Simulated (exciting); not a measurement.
Two BSE runs for the O K edge of BaTiO3, space group Pm-3m. Run A: exciting, all-electron LAPW+lo, LDA, exchange and screened direct term (singlet BSE), 4×4×4 shifted k points, 41 conduction bands, |G+q| up to 3 bohr⁻¹, full RPA screening with nempty = 65, Lorentzian half width 0.45 eV. Run B differs in one setting: k mesh, kernel cutoff, basis, band set, screening or width.

Energy from the Kohn–Sham onset, core level to the lowest empty state found on the meshes used; one zero for both, scaled to A's maximum:

```tsv
E (eV)	A	B
-6.0	0.02	0.05
-5.5	0.02	0.05
-5.0	0.02	0.06
-4.5	0.02	0.07
-4.0	0.03	0.08
-3.5	0.03	0.10
-3.0	0.04	0.12
-2.5	0.06	0.15
-2.0	0.08	0.20
-1.5	0.13	0.26
-1.0	0.25	0.36
-0.5	0.64	0.47
0.0	0.99	0.56
0.5	0.86	0.58
1.0	0.53	0.56
1.5	0.50	0.55
2.0	0.72	0.55
2.5	0.55	0.54
3.0	0.48	0.54
3.5	0.54	0.56
4.0	0.64	0.59
4.5	0.71	0.62
5.0	0.78	0.64
5.5	0.79	0.65
6.0	0.80	0.64
6.5	0.78	0.61
7.0	0.65	0.56
7.5	0.47	0.51
8.0	0.42	0.46
8.5	0.42	0.43
9.0	0.43	0.41
9.5	0.31	0.38
10.0	0.28	0.37
10.5	0.31	0.37
11.0	0.33	0.38
11.5	0.36	0.40
12.0	0.49	0.44
12.5	0.52	0.47
13.0	0.55	0.49
13.5	0.75	0.50
14.0	0.61	0.49
14.5	0.51	0.45
15.0	0.47	0.41
15.5	0.37	0.37
16.0	0.29	0.32
16.5	0.24	0.28
17.0	0.19	0.26
17.5	0.18	0.25
18.0	0.21	0.24
18.5	0.26	0.25
19.0	0.25	0.25
19.5	0.24	0.25
20.0	0.25	0.25
20.5	0.32	0.25
21.0	0.30	0.25
21.5	0.24	0.23
22.0	0.23	0.21
22.5	0.20	0.19
23.0	0.15	0.17
23.5	0.11	0.16
24.0	0.11	0.15
24.5	0.12	0.14
25.0	0.13	0.14
25.5	0.13	0.15
26.0	0.13	0.15
26.5	0.13	0.16
```

Q: Which is the likeliest?

The half width (eV) from 0.45 to 1.35. Against run A the r.m.s. difference is 23 %. The highest maximum lies at 5.5 eV (0.65), against -0.1 eV (1.00). Only the width of each line changes; the area stays. A table step wider than the lines misses their tops. Other settings could leave a like mark; this is the change that was made.

Wall times in the study that this comes from, which may hold more runs than are used here (exciting, LDA, LAPW, BaTiO3, 5 atoms, k-mesh 4×4×4), on shared hosts:

| run | empty bands | hardware | runs | wall time |
| --- | --- | --- | --- | --- |
| SCF | – | 2 MPI ranks of Arm Neoverse V1 | 2 | 87 to 90 s each |
| core-level BSE | 41 | 2 MPI ranks of Arm Neoverse V1 | 1 | 47 min |
| core-level BSE, from stored matrix elements | 41 | 2 threads of Arm Neoverse V1 | 1 | 1.9 min |

Each time is that of one step. Some steps read the files of earlier runs, which need not all be listed here.

[Banner, clock and machine lines of the logs are left out without a mark of their own.]

[Logs are printed without paths, hosts, clocks, repeated set-up lines and the standing remarks that a program may print on its own settings, such as how far it seeks lower states.]

[Hosts, paths, dates, database ids (printed as entryN), source tags and the programs' standing remarks are cut or masked in the printed files.]
